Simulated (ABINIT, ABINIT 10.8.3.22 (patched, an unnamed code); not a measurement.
# How the form of the self-energy moves the gap of RbCl (Pm-3m)

Wanted: the gap of RbCl (Pm-3m) under several approximations, with cost.

Main program and level: ABINIT 10.8.3.22 (patched build); LDA and many-body steps on it, plane waves.

Report form: the programs' logs are mostly left out.

## Step 1: Starting point

The structure is cubic, space group Pm-3m (No. 221). The conventional cell has a = 3.936 Å, b = 3.936 Å, c = 3.936 Å, α = 90.00°, β = 90.00°, γ = 90.00°. Nearest to Rb lie 8 Cl at 3.41 Å. Nearest to Cl lie 8 Rb at 3.41 Å. Farther neighbours and most contacts between anions are not listed.

The cell and positions are those that the Materials Project relaxed with its own functionals (PBE, PBE+U or r2SCAN), kept fixed. This is not the form that RbCl usually takes at ambient conditions.

## Step 2: Empty states on the mesh, 2×2×2 mesh, 117 bands

This step: ABINIT 10.8.3.22 (patched build); DFT, LDA, plane waves, norm-conserving pseudopotentials.

The sums over transitions need many empty states on a uniform mesh; this step solves for them.

run.abi

```
acell 3*1.0 Angstrom
rprim 
  3.935970510000 0.000000000000 0.000000000000
  0.000000000000 3.935970510000 0.000000000000
  0.000000000000 0.000000000000 3.935970510000
ntypat 2
znucl 37 17
natom 2
typat 1 2
xred 
  0.000000000000 0.000000000000 0.000000000000
  0.500000000000 0.500000000000 0.500000000000
pp_dirpath "pseudos"
pseudos "Rb.upf, Cl.upf"
ecut 24
ngkpt 2 2 2
nshiftk 1
shiftk 0 0 0
kptopt 1
chksymbreak 0
iscf -2
irdden 1
istwfk *1
nband 117
nbdbuf 10
tolwfr 1e-09
nstep 60
prtvol 0
indata_prefix "in"
outdata_prefix "out"
tmpdata_prefix "tmp"
```

The run is started by

```sh
$ abinit run.abi > log
```

Elapsed: 49 s, on 1 MPI rank of Arm Neoverse N1, shared host; peak memory 0.07 GiB.

Numbers from this step:

```yaml
gap: 4.523 eV
k_of_the_valence_top: 0.5, 0.5, 0
k_of_the_conduction_bottom: 0, 0, 0
least_direct_gap: 4.620 eV
k_points_computed: 4
lowest_point_of_the_top_converged_band_above_the_valence_top: 73.7614 eV
```

On this mesh the gap is 4.523 eV.

The density comes from a self-consistent run that is not shown.

## Step 3: Screening, 2×2×2 mesh, 48 bands, screening to 114.3 eV

The RPA dielectric matrix is built and inverted for each q.

This step: RPA screening on LDA, plane waves, norm-conserving pseudopotentials.

Changes to run.abi since step 2:

```diff
@@ -20,10 +20,11 @@
 chksymbreak 0
-iscf -2
-irdden 1
 istwfk *1
-nband 117
-nbdbuf 10
-tolwfr 1e-09
-nstep 60
-prtvol 0
+occopt 1
+irdwfk 1
+optdriver 3
+nband 48
+ecuteps 4.2
+inclvkb 2
+awtr 1
+symchi 1
 indata_prefix "in"
```

The run is started by

```sh
$ abinit run.abi > log
```

Run time: 6.9 s. Hardware: 1 MPI rank; peak memory 0.11 GiB.

This step gave:

| Item | Value |
| --- | --- |
| ε∞ with local fields, on this mesh, along the program's q direction | 3.091 |
| the same without local fields | 3.581 |
| plasma frequency | 19.02 eV |
| plane waves in the screening matrix | 171 |

Local fields lower ε∞ by 14 %. On a Γ-centred mesh this coarse the value itself is usually too large, while a short band sum pulls it down.

## Step 4: G0W0, Godby-Needs plasmon pole

The self-energy is evaluated for the states that the input lists, and the levels follow from it, in one-shot runs by the linearised quasiparticle equation.

This step: G0W0 on LDA, plane waves, norm-conserving pseudopotentials.

Changes to run.abi since step 3:

```diff
@@ -23,8 +23,17 @@
 irdwfk 1
-optdriver 3
+optdriver 4
 nband 48
+gwcalctyp 0
+ecutsigx 24
+symsigma 1
+nkptgw 2
+kptgw 
+  0.5000000000 0.5000000000 0.0000000000
+  0.0000000000 0.0000000000 0.0000000000
+bdgw 
+  6 10
+  6 11
 ecuteps 4.2
-inclvkb 2
-awtr 1
-symchi 1
+irdscr 1
+ppmodel 1
 indata_prefix "in"
```

The run is started by

```sh
$ abinit run.abi > log
```

Elapsed: 9.7 s, on 1 MPI rank; peak memory 0.12 GiB.

Numbers from this step:

```yaml
g0w0_gap_on_the_points_computed: 7.275 eV
starting_gap_on_the_mesh: 4.523 eV
k_of_the_valence_top: 0.5, 0.5, 0
k_of_the_conduction_bottom: 0, 0, 0
z_at_the_valence_top: 0.801
z_at_the_conduction_bottom: 0.856
least_direct_g0w0_gap_on_the_computed_points: 7.369 eV
```

The gap on the mesh goes from 4.52 eV to 7.27 eV, a correction of +2.75 eV.

## Step 5: G0W0, Hybertsen-Louie plasmon pole

Changes to run.abi since step 4:

```diff
@@ -37,3 +37,3 @@
 irdscr 1
-ppmodel 1
+ppmodel 2
 indata_prefix "in"
```

The run is started by

```sh
$ abinit run.abi > log
```

It took 9.4 s on 1 MPI rank; peak memory 0.12 GiB.

This step gave:

```
G0W0 gap on the points computed              : 7.502 eV
starting gap on the mesh                     : 4.523 eV
k of the valence top                         : 0.5, 0.5, 0
k of the conduction bottom                   : 0, 0, 0
Z at the valence top                         : 0.85
Z at the conduction bottom                   : 0.88
least direct G0W0 gap on the computed points : 7.591 eV
```

Against G0W0 in ABINIT (2×2×2 mesh, 48 bands, screening to 114.3 eV, Godby-Needs plasmon pole), the gap moves by +0.227 eV.

## Step 6: G0W0, von der Linden-Horsch plasmon pole

Changes to run.abi since step 5:

```diff
@@ -37,3 +37,3 @@
 irdscr 1
-ppmodel 2
+ppmodel 3
 indata_prefix "in"
```

The run is started by

```sh
$ abinit run.abi > log
```

Run time: 5.4 s. Hardware: 1 MPI rank; peak memory 0.12 GiB.

This step gave:

| Property | Result |
| --- | --- |
| G0W0 gap on the points computed | 7.431 eV |
| starting gap on the mesh | 4.523 eV |
| k of the valence top | 0.5, 0.5, 0 |
| k of the conduction bottom | 0, 0, 0 |
| least direct G0W0 gap on the computed points | 7.527 eV |

Against G0W0 in ABINIT (2×2×2 mesh, 48 bands, screening to 114.3 eV, Godby-Needs plasmon pole), the gap moves by +0.156 eV.

## Step 7: One-shot COHSEX

This step: one-shot COHSEX on LDA, plane waves, norm-conserving pseudopotentials.

Changes to run.abi since step 6:

```diff
@@ -25,3 +25,3 @@
 nband 48
-gwcalctyp 0
+gwcalctyp 7
 ecutsigx 24
@@ -37,3 +37,2 @@
 irdscr 1
-ppmodel 3
 indata_prefix "in"
```

The run is started by

```sh
$ abinit run.abi > log
```

It took 3.6 s on 1 MPI rank; peak memory 0.11 GiB.

This step gave:

```yaml
quasiparticle_gap_on_the_points_computed: 8.704 eV
starting_gap_on_the_mesh: 4.523 eV
k_of_the_valence_top: 0.5, 0.5, 0
k_of_the_conduction_bottom: 0, 0, 0
least_direct_quasiparticle_gap_on_the_computed_points: 8.782 eV
```

Against G0W0 in ABINIT (2×2×2 mesh, 48 bands, screening to 114.3 eV, Godby-Needs plasmon pole), the gap moves by +1.429 eV.

## Step 8: One-shot Hartree-Fock

This step: one-shot Hartree-Fock on LDA, plane waves, norm-conserving pseudopotentials.

Changes to run.abi since step 7:

```diff
@@ -24,4 +24,4 @@
 optdriver 4
-nband 48
-gwcalctyp 7
+nband 12
+gwcalctyp 5
 ecutsigx 24
@@ -35,4 +35,4 @@
   6 11
-ecuteps 4.2
-irdscr 1
+ixc_sigma 40
+fftgw 31
 indata_prefix "in"
```

The run is started by

```sh
$ abinit run.abi > log
```

It took 3.4 s on 1 MPI rank; peak memory 0.11 GiB.

Numbers from this step:

```yaml
quasiparticle_gap_on_the_points_computed: 13.74 eV
starting_gap_on_the_mesh: 4.523 eV
k_of_the_valence_top: 0.5, 0.5, 0
k_of_the_conduction_bottom: 0, 0, 0
least_direct_quasiparticle_gap_on_the_computed_points: 13.81 eV
```

Against G0W0 in ABINIT (2×2×2 mesh, 48 bands, screening to 114.3 eV, Godby-Needs plasmon pole), the gap moves by +6.469 eV.

## Step 9: Screening, 2×2×2 mesh, 48 bands, screening to 114.3 eV

This step: RPA screening on LDA, plane waves, norm-conserving pseudopotentials.

Changes to run.abi since step 8:

```diff
@@ -23,16 +23,14 @@
 irdwfk 1
-optdriver 4
-nband 12
-gwcalctyp 5
-ecutsigx 24
-symsigma 1
-nkptgw 2
-kptgw 
-  0.5000000000 0.5000000000 0.0000000000
-  0.0000000000 0.0000000000 0.0000000000
-bdgw 
-  6 10
-  6 11
-ixc_sigma 40
-fftgw 31
+optdriver 3
+nband 48
+ecuteps 4.2
+inclvkb 2
+awtr 1
+symchi 1
+gwcalctyp 2
+nfreqre 16
+freqremax 40 eV
+nfreqim 8
+spmeth 1
+nomegasf 120
 indata_prefix "in"
```

The run is started by

```sh
$ abinit run.abi > log
```

Run time: 8.7 s. Hardware: 1 MPI rank; peak memory 0.18 GiB.

Numbers from this step:

* ε∞ with local fields, on this mesh, along the program's q direction: 3.094
* the same without local fields: 3.584
* plasma frequency: 19.02 eV
* plane waves in the screening matrix: 171

## Step 10: G0W0, contour deformation

This step: G0W0 on LDA, plane waves, norm-conserving pseudopotentials.

Changes to run.abi since step 9:

```diff
@@ -23,14 +23,16 @@
 irdwfk 1
-optdriver 3
+optdriver 4
 nband 48
+gwcalctyp 2
+ecutsigx 24
+symsigma 1
+nkptgw 2
+kptgw 
+  0.5000000000 0.5000000000 0.0000000000
+  0.0000000000 0.0000000000 0.0000000000
+bdgw 
+  6 10
+  6 11
 ecuteps 4.2
-inclvkb 2
-awtr 1
-symchi 1
-gwcalctyp 2
-nfreqre 16
-freqremax 40 eV
-nfreqim 8
-spmeth 1
-nomegasf 120
+irdscr 1
 indata_prefix "in"
```

The run is started by

```sh
$ abinit run.abi > log
```

Run time: 7.3 s. Hardware: 1 MPI rank; peak memory 0.16 GiB.

This step gave:

| Item | Value |
| --- | --- |
| G0W0 gap on the points computed | 7.181 eV |
| starting gap on the mesh | 4.523 eV |
| k of the valence top | 0.5, 0.5, 0 |
| k of the conduction bottom | 0, 0, 0 |
| least direct G0W0 gap on the computed points | 7.274 eV |

Against G0W0 in ABINIT (2×2×2 mesh, 48 bands, screening to 114.3 eV, Godby-Needs plasmon pole), the gap moves by −0.094 eV.

## Step 11: Side by side

Times are wall times on 1 MPI rank of Arm Neoverse N1, shared host, good to a factor of about two. A run's time includes the screening step that it read.

```
                                     run   mesh  bands  screening cutoff (eV)  DFT gap (eV)  gap on the mesh (eV)  direct (eV)  ε∞ used   time
          G0W0, Godby-Needs plasmon pole  2×2×2     48                  114.3         4.523                 7.275        7.369     3.09   17 s
      G0W0, Hybertsen-Louie plasmon pole  2×2×2     48                  114.3         4.523                 7.502        7.591     3.09   16 s
G0W0, von der Linden-Horsch plasmon pole  2×2×2     48                  114.3         4.523                 7.431        7.527     3.09   12 s
                         one-shot COHSEX  2×2×2     48                  114.3         4.523                 8.704        8.782     3.09   11 s
                   one-shot Hartree-Fock  2×2×2      -                      -         4.523                13.744       13.812        -  3.4 s
               G0W0, contour deformation  2×2×2     48                  114.3         4.523                 7.181        7.274     3.09   16 s
```

## Step 12: Results

```json
{
  "G0W0, Godby-Needs plasmon pole": "7.275 eV",
  "G0W0, Hybertsen-Louie plasmon pole": "7.502 eV",
  "G0W0, von der Linden-Horsch plasmon pole": "7.431 eV",
  "one-shot COHSEX": "8.704 eV",
  "one-shot Hartree-Fock": "13.744 eV",
  "G0W0, contour deformation": "7.181 eV",
  "known limits": "not at the basis limit; no spin-orbit coupling; coarse k mesh"
}
```

What this shows: G0W0, Hybertsen-Louie plasmon pole: +0.227 eV against G0W0, Godby-Needs plasmon pole. G0W0, von der Linden-Horsch plasmon pole: +0.156 eV against G0W0, Godby-Needs plasmon pole. One-shot COHSEX: +1.429 eV against G0W0, Godby-Needs plasmon pole. One-shot Hartree-Fock: +6.469 eV against G0W0, Godby-Needs plasmon pole. G0W0, contour deformation: −0.094 eV against G0W0, Godby-Needs plasmon pole. Bare exchange alone opens the gap to 13.74 eV; against G0W0, correlation takes back 6.47 eV. Static COHSEX lies above G0W0: it lacks the factor Z and overstates the Coulomb hole of the filled states. Bands and cutoff are finite, so the gap is not at the basis limit. The miss can reach some tenths of an eV and take either sign; the mesh is an error of its own. In the G0W0 runs levels were corrected at 2 k points alone, so a gap called «on the mesh» is the least over those, and an edge elsewhere would be missed. The 2×2×2 mesh is coarse for this cell, which bears on the long-range parts of exchange and screening. The many-body steps are scalar-relativistic: spin-orbit coupling is not in them.

[Paths, hosts, dates, memory and timing lines, banners, echoed tables and standing remarks are left out of the program output.]

[Logs are printed without paths, hosts, clocks, repeated set-up lines and the standing remarks that a program may print on its own settings, such as how far it seeks lower states.]

[Runs of the session that timed out or met a known fault of the program may be left out.]

[Hosts, paths, dates, database ids (printed as entryN), source tags and the programs' standing remarks are cut or masked in the printed files.]

[G0W0 gaps are taken among the corrected bands and points alone; a level outside them can change the order at an edge.]

[Where the unnamed code stands beside ABINIT at settings called matched, ABINIT's density can come from a denser mesh and the files from another edition; pairs whose starting gaps differed by over 0.03 eV were left out, so agreement reads better than it is.]
